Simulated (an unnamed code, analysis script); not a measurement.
# CmSe2: magnetic anisotropy by several levels, part 2 of 2

Which way do the moments of CmSe2 point, and how firm is the answer?

unnamed code; PBE with U = 4 eV on Cm f (ortho-atomic projectors), PAW set soft_2.

So far. Step 3 (Collinear start 2: antiferro +-): It ends antiferromagnetic, with 6.84 μB on the largest site. Step 5 (The same state on a denser mesh): The run ends ferromagnetic, with a net moment of 14.0 μB a cell.

In doubt: an open 5f shell, unless half filled, can sit in one of many states, so energies may not be the lowest and differences between runs may mislead.

### Step 6. Moments along [001], mesh 7×7×4

Level of this step: unnamed-code DFT on spinors with self-consistent spin-orbit coupling, moments typed along an axis; PBE+U, PAW default (unnamed code).

Spin–orbit coupling ties the moments to the lattice. One self-consistent run is made for each direction, alike in all else.

input.yaml reads:

```yaml
crystal:
  lattice:
    - [4.096, 0.0, 0.0]
    - [0.0, 4.096, 0.0]
    - [0.0, 0.0, 8.369]
  atoms:
    - { symbol: Cm, position: [0.5, 0.0, 0.27], spin: 6.85, spin_axis: [0.0, 0.0, 1.0] }
    - { symbol: Cm, position: [0.0, 0.5, 0.73], spin: 6.85, spin_axis: [0.0, 0.0, 1.0] }
    - { symbol: Se, position: [0.0, 0.0, 0.0] }
    - { symbol: Se, position: [0.5, 0.5, 0.0] }
    - { symbol: Se, position: [0.5, 0.0, 0.63] }
    - { symbol: Se, position: [0.0, 0.5, 0.37] }
kpoints:
  mp_grid: { grid: [7, 7, 4] }
hamiltonian:
  xc: pbe
  hubbard:
    projectors: ortho-atomic
    sites: [{ species: Cm, l: f, u_eff: 4.0 }]
scf:
  occupations: { method: fermi_dirac, width: 0.03 }
  max_iter: 120
  convergence: { dr2_threshold: 1.0e-08 }
basis:
  ecutwfc: 420.0
magnetization:
  noncollinear: true
  spin_orbit: true
output:
  hubbard: { sites: [{ species: Cm, l: f }] }
checkpoint:
  read: start
  write: ck
  compress: false
  write_wavefunctions: false
  write_every: 100000
```

The run is started by

```
$ dft run input.yaml --threads 1 --pin off --max-ram 2048MiB --backend cpu --events-out ev --progress --plain --runs-dir out
```

Numbers of over 12 decimals in the logs are rounded to 6 here.

The program printed:

```text
Warning: checkpoint.read: spin treatment differs: saved collinear, current noncollinear; the saved charge density seeds this run and the saved magnetisation is carried along the axis that this deck's starting moments share; the saved density holds an absolute magnetisation of 1.4e1 μB; saved orbitals are not carried; the saved PAW projector densities are carried along that axis; the saved DFT+U occupations are carried along that axis
band count auto-derived: 124, from the close of a first SCF at 120 (N_el = 100.0; filled up to band 100; 120 by the electrons, moments and atoms)
[...]
Crystal: 6 atoms, lattice volume = 140.409 Å³
Basis set: ecut = 420 eV, 2731 PW (Γ)
Bands: 120, of which v1, the nominal top of the filled ones, is band 100 counted from 1 (99 counted from 0)
Symmetry: 8 space group operations + 8 with time reversal
[...]
k-points: 30 of 196 (time reversal used)
Projection manifold: j_resolved (fully-relativistic pseudo-atomic orbitals)
[...]
SCF iter   1: F=—  HF=-54497.904344 eV  |F-HF|=—  |Δ(HF+E_count)|=         —  Δρ=1.13e-2  dr2=9.11e-2  dr2_m=2.39e-2  ethr=9.17e-5  |M|=1.39e1 ∫|m|=1.43e1 μB  |m|>n=0.0e0 m-floor=0.0e0 τ_xc=0.0e0 mc-row=0.0e0  β_m=0.30  ⟨swp⟩=2.4  Hψ=20554  notcnv=0
[...]
spin=Noncollinear: Resta preconditioning applied to the charge; magnetization (m_x, m_y, m_z) channels mix plain (no charge-response kernel on spin).
SCF iter   2: F=—  HF=-54498.051314 eV  |F-HF|=—  |Δ(HF+E_count)|=   1.47e-1  Δρ=8.44e-3  dr2=3.85e-2  dr2_m=2.38e-2  ethr=9.11e-5  |M|=1.38e1 ∫|m|=1.43e1 μB  |m|>n=0.0e0 m-floor=0.0e0 τ_xc=2.1e-3 mc-row=0.0e0  β_m=0.53  ⟨swp⟩=3.4  Hψ=5683  notcnv=0  defer=4
[...]
SCF iter  12: F=-54498.462748 eV  HF=-54498.462748 eV  |F-HF|=3.09e-9  |Δ(HF+E_count)|=   3.69e-8  Δρ=6.42e-7  dr2=1.54e-10  dr2_m=3.31e-10  ethr=2.41e-12  |M|=1.34e1 ∫|m|=1.38e1 μB  |m|>n=0.0e0 m-floor=0.0e0 τ_xc=2.1e-2 mc-row=0.0e0  ⟨swp⟩=3.3  Hψ=9129  notcnv=0
SCF 1, on 120 bands, converged in 12 iterations: F = -54498.462748 eV; the run's SCF on all bands comes behind
[...]
The result of the SCF on 120 bands, without forces or a stress, told ahead of the SCF on all bands, whose result is the run's:
SCF converged after 12 iterations
Magnetization: |M| = 13.3790 μB,  M = (+0.0000, -0.0000, +13.3790) μB
Absolute magnetization: 13.8318 μB (∫|m|, with the PAW one-centre terms)
  site 0: m = (+0.0000, +0.0000, +6.5379) μB, |m| = 6.5379 μB  (R = 1.24 Å)
  site 1: m = (-0.0000, -0.0000, +6.5379) μB, |m| = 6.5379 μB  (R = 1.24 Å)
  site 2: m = (+0.0000, -0.0000, -0.0327) μB, |m| = 0.0327 μB  (R = 1.19 Å)
  site 3: m = (+0.0000, -0.0000, -0.0327) μB, |m| = 0.0327 μB  (R = 1.19 Å)
  site 4: m = (-0.0000, -0.0000, -0.0628) μB, |m| = 0.0628 μB  (R = 1.24 Å)
  site 5: m = (+0.0000, -0.0000, -0.0628) μB, |m| = 0.0628 μB  (R = 1.24 Å)
Free energy (F): -54498.462748 eV
[...]
Internal energy: -54498.459990 eV  (E = F + TS)
E sigma→0 (E₀):  -54498.461369 eV
Entropy (-TS):   -0.002758 eV (-0.460 meV/atom)
Fermi energy:    13.328291 eV
[...]
--- Hubbard shell moments (per corrected site; Tr N, ν in electrons; μ in μ_B) ---
  shell 0: Tr N=7.0877  μ_S=(-0.0000, +0.0000, +6.5783)  μ_L=(-0.0000, -0.0000, +0.1652)  μ=(-0.0000, -0.0000, +6.7435)  ν=0.5381 along (-0.000, +0.000, +1.000)
  shell 1: Tr N=7.0877  μ_S=(+0.0000, -0.0000, +6.5783)  μ_L=(+0.0000, +0.0000, +0.1652)  μ=(+0.0000, +0.0000, +6.7435)  ν=0.5381 along (+0.000, -0.000, +1.000)
--- Band table (eV; the first three rows and the last of 30) ---
  k-point 0: bands = [... 96 lower, 12.6287, 12.7479, 13.0082, 13.6756, 13.8874, 13.9516, 14.2743, 14.3331, ... 16 higher]
  k-point 1: bands = [... 96 lower, 12.4226, 12.6504, 13.2135, 13.8914, 13.9062, 13.9204, 14.3343, 14.3463, ... 16 higher]
  k-point 2: bands = [... 96 lower, 12.3514, 12.6792, 13.4588, 13.9109, 13.9477, 14.2600, 14.3318, 14.4450, ... 16 higher]
  k-point 29: bands = [... 96 lower, 11.4460, 11.4839, 14.7078, 14.8850, 15.0934, 15.3560, 15.3932, 15.4367, ... 16 higher]
Bands: 124, of which v1, the nominal top of the filled ones, is band 100 counted from 1 (99 counted from 0)
Projection manifold: j_resolved (fully-relativistic pseudo-atomic orbitals)
[...]
SCF iter   1: F=—  HF=-54498.462665 eV  |F-HF|=—  |Δ(HF+E_count)|=         —  Δρ=1.13e-6  dr2=9.96e-10  dr2_m=5.33e-10  ethr=8.33e-8  |M|=1.34e1 ∫|m|=1.38e1 μB  |m|>n=0.0e0 m-floor=0.0e0 τ_xc=2.1e-2 mc-row=0.0e0  β_m=0.30  ⟨swp⟩=3.9  Hψ=25629  notcnv=0
eigensolver tolerance schedule: the retry pair's looser diagonalisation over-reported the residual by 83578.50 of it (diagonalisation noise at an unbounded share of the residual, at the tolerance the schedule requests for it); recorded, not acted on — ethr = c·dr2/N_el stays at c = 1.0e-1
[...]
SCF iter   2: F=—  HF=-54498.462748 eV  |F-HF|=—  |Δ(HF+E_count)|=   8.29e-5  Δρ=5.73e-7  dr2=8.79e-11  dr2_m=2.77e-10  ethr=1.00e-12  |M|=1.34e1 ∫|m|=1.38e1 μB  |m|>n=0.0e0 m-floor=0.0e0 τ_xc=2.1e-2 mc-row=0.0e0  β_m=0.64  ⟨swp⟩=7.2  Hψ=15506  notcnv=0
SCF iter   3: F=-54498.462748 eV  HF=-54498.462748 eV  |F-HF|=1.53e-9  |Δ(HF+E_count)|=   3.13e-9  Δρ=4.36e-7  dr2=4.07e-11  dr2_m=1.42e-10  ethr=1.00e-12  |M|=1.34e1 ∫|m|=1.38e1 μB  |m|>n=0.0e0 m-floor=0.0e0 τ_xc=2.1e-2 mc-row=0.0e0  ⟨swp⟩=1.3  Hψ=10543  notcnv=0
SCF 2 converged in 3 iterations: F = -54498.462748 eV  dr2 = 4.07e-11
SCF converged after 15 iterations (12 of them on 120 bands)
Magnetization: |M| = 13.3790 μB,  M = (-0.0000, +0.0000, +13.3790) μB
Absolute magnetization: 13.8318 μB (∫|m|, with the PAW one-centre terms)
  site 0: m = (+0.0000, -0.0000, +6.5379) μB, |m| = 6.5379 μB  (R = 1.24 Å)
  site 1: m = (-0.0000, +0.0000, +6.5379) μB, |m| = 6.5379 μB  (R = 1.24 Å)
  site 2: m = (+0.0000, +0.0000, -0.0327) μB, |m| = 0.0327 μB  (R = 1.19 Å)
  site 3: m = (+0.0000, +0.0000, -0.0327) μB, |m| = 0.0327 μB  (R = 1.19 Å)
  site 4: m = (-0.0000, -0.0000, -0.0628) μB, |m| = 0.0628 μB  (R = 1.24 Å)
  site 5: m = (+0.0000, +0.0000, -0.0628) μB, |m| = 0.0628 μB  (R = 1.24 Å)
Free energy (F): -54498.462748 eV
[...]
Internal energy: -54498.459990 eV  (E = F + TS)
E sigma→0 (E₀):  -54498.461369 eV
Entropy (-TS):   -0.002758 eV (-0.460 meV/atom)
Fermi energy:    13.328285 eV
[...]
--- Hubbard shell moments (per corrected site; Tr N, ν in electrons; μ in μ_B) ---
  shell 0: Tr N=7.0877  μ_S=(-0.0000, -0.0000, +6.5783)  μ_L=(-0.0000, +0.0000, +0.1652)  μ=(-0.0000, +0.0000, +6.7435)  ν=0.5381 along (-0.000, -0.000, +1.000)
  shell 1: Tr N=7.0877  μ_S=(+0.0000, +0.0000, +6.5783)  μ_L=(+0.0000, -0.0000, +0.1652)  μ=(+0.0000, -0.0000, +6.7435)  ν=0.5381 along (+0.000, +0.000, +1.000)
--- Band table (eV; the first three rows and the last of 30) ---
  k-point 0: bands = [... 96 lower, 12.6287, 12.7479, 13.0082, 13.6756, 13.8874, 13.9516, 14.2743, 14.3331, ... 20 higher]
  k-point 1: bands = [... 96 lower, 12.4226, 12.6504, 13.2135, 13.8914, 13.9062, 13.9204, 14.3343, 14.3463, ... 20 higher]
  k-point 2: bands = [... 96 lower, 12.3514, 12.6792, 13.4588, 13.9109, 13.9477, 14.2600, 14.3318, 14.4450, ... 20 higher]
  k-point 29: bands = [... 96 lower, 11.4460, 11.4839, 14.7078, 14.8850, 15.0934, 15.3560, 15.3932, 15.4367, ... 20 higher]
Occupation matrices written to <dir>
--- Occupation matrices: 2 shells (run DFT+U table (ortho-atomic); ε = 3.49e-3) ---
  Cm0 f_5F: site group C4v (4mm)
  Cm0 f_5F spinor Tr n = 7.0877  λ = 0.007 0.008 0.012 0.016 0.018 0.020 0.022 0.997 0.997 0.998 0.998 0.998 0.998 0.998  [2× x(x2-3y2) 0.28 E1/2(0.50) | xyz 0.86 E3/2(1.00) | 4× z3 0.25 E1/2(0.50) | 7× x(x2-3y2) 0.14 E3/2(0.57)]
  Cm1 f_5F: site group C4v (4mm)
[...]
Tr n, λ and their labels are of the run-group-symmetrised matrices; stabiliser: 16 of 32 elements of G0×{1,Θ} (closed), max defect 3.8e-15 at τ = 7.4e-4
```

Wall time 8.5 min (1 thread of Arm Neoverse V2, shared host); peak memory 1.7 GiB.

It ends ferromagnetic, with 6.54 μB on the largest site. The orbital moment of Cm no. 1 has a size of 0.17 μB.

Orbital moment of the d or f shell by atom:

```csv
atom,x (μB),y (μB),z (μB),size
Cm1,0.000,0.000,0.165,0.165
Cm2,0.000,0.000,0.165,0.165
```

### Step 7. Moments along [100], mesh 7×7×4

Changes to input.yaml since step 6:

```diff
@@ -6,4 +6,4 @@
   atoms:
-    - { symbol: Cm, position: [0.5, 0.0, 0.27], spin: 6.85, spin_axis: [0.0, 0.0, 1.0] }
-    - { symbol: Cm, position: [0.0, 0.5, 0.73], spin: 6.85, spin_axis: [0.0, 0.0, 1.0] }
+    - { symbol: Cm, position: [0.5, 0.0, 0.27], spin: 6.85, spin_axis: [1.0, 0.0, 0.0] }
+    - { symbol: Cm, position: [0.0, 0.5, 0.73], spin: 6.85, spin_axis: [1.0, 0.0, 0.0] }
     - { symbol: Se, position: [0.0, 0.0, 0.0] }
```

The program printed:

```text
[...]
Crystal: 6 atoms, lattice volume = 140.409 Å³
Basis set: ecut = 420 eV, 2731 PW (Γ)
Bands: 120, of which v1, the nominal top of the filled ones, is band 100 counted from 1 (99 counted from 0)
Symmetry: 4 space group operations + 4 with time reversal
[...]
k-points: 48 of 196 (time reversal used)
[...]
k-point 2: bands = [... 96 lower, 12.6097, 12.6115, 13.4613, 13.9402, 13.9476, 14.2443, 14.3632, 14.3649, ... 20 higher]
  k-point 47: bands = [... 96 lower, 11.4297, 11.4768, 14.7118, 14.8895, 15.0931, 15.3585, 15.3807, 15.4434, ... 20 higher]
Occupation matrices written to <dir>
--- Occupation matrices: 2 shells (run DFT+U table (ortho-atomic); ε = 3.30e-3) ---
  Cm0 f_5F: site group C4v (4mm)
[...]
Cm1 f_5F: site group C4v (4mm)
[...]
[key lines of the parts left out:]
SCF converged after 15 iterations (12 of them on 120 bands)
Magnetization: |M| = 13.3854 μB,  M = (+13.3854, +0.0000, -0.0000) μB
Free energy (F): -54498.463128 eV
Fermi energy:    13.336449 eV
```

Run time: 14 min. Hardware: 1 thread; peak memory 2 GiB.

It ends ferromagnetic, with 6.54 μB on the largest site. The orbital moment of Cm no. 1 has a size of 0.17 μB.

### Step 8. Moments along [110], mesh 7×7×4

Changes to input.yaml since step 7:

```diff
@@ -6,4 +6,4 @@
   atoms:
-    - { symbol: Cm, position: [0.5, 0.0, 0.27], spin: 6.85, spin_axis: [1.0, 0.0, 0.0] }
-    - { symbol: Cm, position: [0.0, 0.5, 0.73], spin: 6.85, spin_axis: [1.0, 0.0, 0.0] }
+    - { symbol: Cm, position: [0.5, 0.0, 0.27], spin: 6.85, spin_axis: [0.707107, 0.707107, 0.0] }
+    - { symbol: Cm, position: [0.0, 0.5, 0.73], spin: 6.85, spin_axis: [0.707107, 0.707107, 0.0] }
     - { symbol: Se, position: [0.0, 0.0, 0.0] }
```

The program printed:

```text
[...]
Crystal: 6 atoms, lattice volume = 140.409 Å³
Basis set: ecut = 420 eV, 2731 PW (Γ)
Bands: 120, of which v1, the nominal top of the filled ones, is band 100 counted from 1 (99 counted from 0)
Symmetry: 4 space group operations + 4 with time reversal
[...]
k-points: 48 of 196 (time reversal used)
[...]
k-point 2: bands = [... 96 lower, 12.6096, 12.6132, 13.4616, 13.9400, 13.9476, 14.2465, 14.3421, 14.3824, ... 20 higher]
  k-point 47: bands = [... 96 lower, 11.4474, 11.4714, 14.7108, 14.8849, 15.1194, 15.2578, 15.4254, 15.4404, ... 20 higher]
Occupation matrices written to <dir>
--- Occupation matrices: 2 shells (run DFT+U table (ortho-atomic); ε = 3.49e-3) ---
  Cm0 f_5F: site group C4v (4mm)
[...]
Cm1 f_5F: site group C4v (4mm)
[...]
[key lines of the parts left out:]
SCF converged after 15 iterations (12 of them on 120 bands)
Magnetization: |M| = 13.3863 μB,  M = (+9.4655, +9.4655, +0.0000) μB
Free energy (F): -54498.463050 eV
Fermi energy:    13.336245 eV
```

It took 13 min on 1 thread; peak memory 2 GiB.

It ends ferromagnetic, with 6.54 μB on the largest site. The orbital moment of Cm no. 1 has a size of 0.17 μB.

### Step 9. Moments 45 degrees from [001], mesh 7×7×4

Changes to input.yaml since step 8:

```diff
@@ -6,4 +6,4 @@
   atoms:
-    - { symbol: Cm, position: [0.5, 0.0, 0.27], spin: 6.85, spin_axis: [0.707107, 0.707107, 0.0] }
-    - { symbol: Cm, position: [0.0, 0.5, 0.73], spin: 6.85, spin_axis: [0.707107, 0.707107, 0.0] }
+    - { symbol: Cm, position: [0.5, 0.0, 0.27], spin: 6.85, spin_axis: [0.707107, 0.0, 0.707107] }
+    - { symbol: Cm, position: [0.0, 0.5, 0.73], spin: 6.85, spin_axis: [0.707107, 0.0, 0.707107] }
     - { symbol: Se, position: [0.0, 0.0, 0.0] }
```

The program printed:

```text
Warning: checkpoint.read: spin treatment differs: saved collinear, current noncollinear; the saved charge density seeds this run and the saved magnetisation is carried along the axis that this deck's starting moments share; the saved density holds an absolute magnetisation of 1.4e1 μB; saved orbitals are not carried; the saved PAW projector densities are carried along that axis; the saved DFT+U occupations are carried along that axis
band count auto-derived: 124, from the close of a first SCF at 120 (N_el = 100.0; filled up to band 100; 120 by the electrons, moments and atoms)
[...]
SCF iter  24: F=—  HF=-54498.462943 eV  |F-HF|=—  |Δ(HF+E_count)|=   3.68e-6  Δρ=4.79e-6  dr2=9.90e-9  dr2_m=1.13e-8  ethr=3.09e-12 (applied; sched 1.00e-12)  |M|=1.34e1 ∫|m|=1.38e1 μB  |m|>n=0.0e0 m-floor=0.0e0 τ_xc=2.0e-2 mc-row=0.0e0  β_m=1.00  ⟨swp⟩=9.4  Hψ=37156  notcnv=0  reapply=26
SCF iter  25: F=—  HF=-54498.462943 eV  |F-HF|=—  |Δ(HF+E_count)|=   3.70e-8  Δρ=3.58e-6  dr2=9.76e-9  dr2_m=5.75e-9  ethr=2.39e-12 (applied; sched 1.00e-12)  |M|=1.34e1 ∫|m|=1.38e1 μB  |m|>n=0.0e0 m-floor=0.0e0 τ_xc=2.0e-2 mc-row=0.0e0  β_m=0.90  ⟨swp⟩=6.7  Hψ=27504  notcnv=0
Mixer restart at iter 25: flushing history
```

The job ended after 41 min (1 thread; peak memory 2 GiB).

The run was cut off at the time left to it in the session, and no result is taken from it.

### Step 10. Moments along [001], mesh 10×10×5

The anisotropy is a small difference of large sums over k, so the mesh is changed to 10×10×5.

input.yaml, the sections that differ from step 9:

```yaml
crystal:
  lattice:
    - [4.096, 0.0, 0.0]
    - [0.0, 4.096, 0.0]
    - [0.0, 0.0, 8.369]
  atoms:
    - { symbol: Cm, position: [0.5, 0.0, 0.27], spin: 6.85, spin_axis: [0.0, 0.0, 1.0] }
    - { symbol: Cm, position: [0.0, 0.5, 0.73], spin: 6.85, spin_axis: [0.0, 0.0, 1.0] }
    - { symbol: Se, position: [0.0, 0.0, 0.0] }
    - { symbol: Se, position: [0.5, 0.5, 0.0] }
    - { symbol: Se, position: [0.5, 0.0, 0.63] }
    - { symbol: Se, position: [0.0, 0.5, 0.37] }
kpoints:
  mp_grid: { grid: [10, 10, 5] }
# hamiltonian, scf, basis, magnetization, output, checkpoint: as in step 9
```

The run is started by

```
$ dft run input.yaml --threads 2 --pin off --max-ram 4096MiB --backend cpu --events-out ev --progress --plain --runs-dir out
```

The program printed:

```text
[...]
Crystal: 6 atoms, lattice volume = 140.409 Å³
Basis set: ecut = 420 eV, 2731 PW (Γ)
Bands: 120, of which v1, the nominal top of the filled ones, is band 100 counted from 1 (99 counted from 0)
Symmetry: 8 space group operations + 8 with time reversal
[...]
k-points: 63 of 500 (time reversal used)
[...]
k-point 2: bands = [... 96 lower, 12.3491, 12.6649, 13.4065, 13.9286, 13.9531, 14.1514, 14.3486, 14.4252, ... 20 higher]
  k-point 62: bands = [... 96 lower, 11.4546, 11.4546, 15.1644, 15.1644, 15.3689, 15.3689, 15.4697, 15.4697, ... 20 higher]
Occupation matrices written to <dir>
--- Occupation matrices: 2 shells (run DFT+U table (ortho-atomic); ε = 1.59e-3) ---
  Cm0 f_5F: site group C4v (4mm)
[...]
Cm1 f_5F: site group C4v (4mm)
[...]
[key lines of the parts left out:]
SCF converged after 16 iterations (13 of them on 120 bands)
Magnetization: |M| = 13.3720 μB,  M = (-0.0000, +0.0000, +13.3720) μB
Free energy (F): -54498.460558 eV
Fermi energy:    13.223744 eV
```

Wall time 8.7 min (2 threads); peak memory 3 GiB.

It ends ferromagnetic, with 6.54 μB on the largest site. The orbital moment of Cm no. 1 has a size of 0.16 μB.

### Step 11. Moments 45 degrees from [001], mesh 10×10×5

Changes to input.yaml since step 10:

```diff
@@ -6,4 +6,4 @@
   atoms:
-    - { symbol: Cm, position: [0.5, 0.0, 0.27], spin: 6.85, spin_axis: [0.0, 0.0, 1.0] }
-    - { symbol: Cm, position: [0.0, 0.5, 0.73], spin: 6.85, spin_axis: [0.0, 0.0, 1.0] }
+    - { symbol: Cm, position: [0.5, 0.0, 0.27], spin: 6.85, spin_axis: [0.707107, 0.0, 0.707107] }
+    - { symbol: Cm, position: [0.0, 0.5, 0.73], spin: 6.85, spin_axis: [0.707107, 0.0, 0.707107] }
     - { symbol: Se, position: [0.0, 0.0, 0.0] }
```

The run is started by

```
$ dft run input.yaml --threads 4 --pin off --max-ram 8192MiB --backend cpu --events-out ev --progress --plain --runs-dir out
```

The program printed:

```text
Warning: checkpoint.read: spin treatment differs: saved collinear, current noncollinear; the saved charge density seeds this run and the saved magnetisation is carried along the axis that this deck's starting moments share; the saved density holds an absolute magnetisation of 1.4e1 μB; saved orbitals are not carried; the saved PAW projector densities are carried along that axis; the saved DFT+U occupations are carried along that axis
band count auto-derived: 124, from the close of a first SCF at 120 (N_el = 100.0; filled up to band 100; 120 by the electrons, moments and atoms)
[...]
SCF iter  16: F=—  HF=-54498.461177 eV  |F-HF|=—  |Δ(HF+E_count)|=   6.69e-7  Δρ=6.64e-6  dr2=4.65e-10  dr2_m=3.01e-8  ethr=1.00e-12  |M|=1.34e1 ∫|m|=1.38e1 μB  |m|>n=0.0e0 m-floor=0.0e0 τ_xc=2.0e-2 mc-row=0.0e0  β_m=1.00  ⟨swp⟩=7.1  Hψ=69232  notcnv=0
SCF iter  17: F=—  HF=-54498.461178 eV  |F-HF|=—  |Δ(HF+E_count)|=   8.93e-7  Δρ=6.65e-6  dr2=4.51e-10  dr2_m=3.02e-8  ethr=1.00e-12  |M|=1.34e1 ∫|m|=1.38e1 μB  |m|>n=0.0e0 m-floor=0.0e0 τ_xc=2.1e-2 mc-row=0.0e0  β_m=1.00  ⟨swp⟩=7.3  Hψ=72448  notcnv=0
```

Wall time 9.8 min (4 threads); peak memory 6.4 GiB.

The run was cut off at the time left to it in the session, and no result is taken from it.

The spin–orbit runs not shown (2) differ from those above in the direction alone.

### Step 12. Side runs that gave no result

| changed | outcome |
| --- | --- |
| none (memory cap of the command) | refused or stopped by the program |

### Step 13. Spin and orbital moments

Atoms are numbered from 1 in the order of the input (the log counts from 0); those that repeat these sizes, with either sign, are left out. Spin and orbital moments of the d and f shells:

```csv
method,basis,mesh,direction,atom,shell spin along it (μB),orbital moment along it (μB)
self-consistent,PAW,7x7x4,[001],Cm no. 1,6.578,0.1652
self-consistent,PAW,7x7x4,[100],Cm no. 1,6.58,0.1673
self-consistent,PAW,7x7x4,[110],Cm no. 1,6.58,0.1674
self-consistent,PAW,10x10x5,[001],Cm no. 1,6.578,0.1649
self-consistent,PAW,10x10x5,[100],Cm no. 1,6.579,0.1674
self-consistent,PAW,10x10x5,[110],Cm no. 1,6.579,0.1676
```

### Step 14. Results

| Item | Value |
| --- | --- |
| shell spin of Cm no. 1, moments [110] | 6.58 μB |
| orbital moment of Cm no. 1 along its axis, moments [110] | 0.168 μB |

On Cm no. 1 the orbital moment is parallel to the spin and runs from 0.16 to 0.17 μB over directions and meshes. Energy differences between runs with 5f moments are listed as in doubt for this program, so their energies are not subtracted and no easy axis is named. The runs on the finest mesh spread over 1.3 meV a cell. The state has partly filled levels, and there a U can create or enlarge moments. Only this order was carried on, and the real compound can order otherwise.

[Logs and program files are shortened in this print: banners, set-up blocks, solver, clock and traceback lines can be left out without a mark of their own.]

[Logs are printed without paths, hosts, clocks, repeated set-up lines and the standing remarks that a program may print on its own settings, such as how far it seeks lower states.]

[Hosts, paths, dates, database ids (printed as entryN), source tags and the programs' standing remarks are cut or masked in the printed files.]
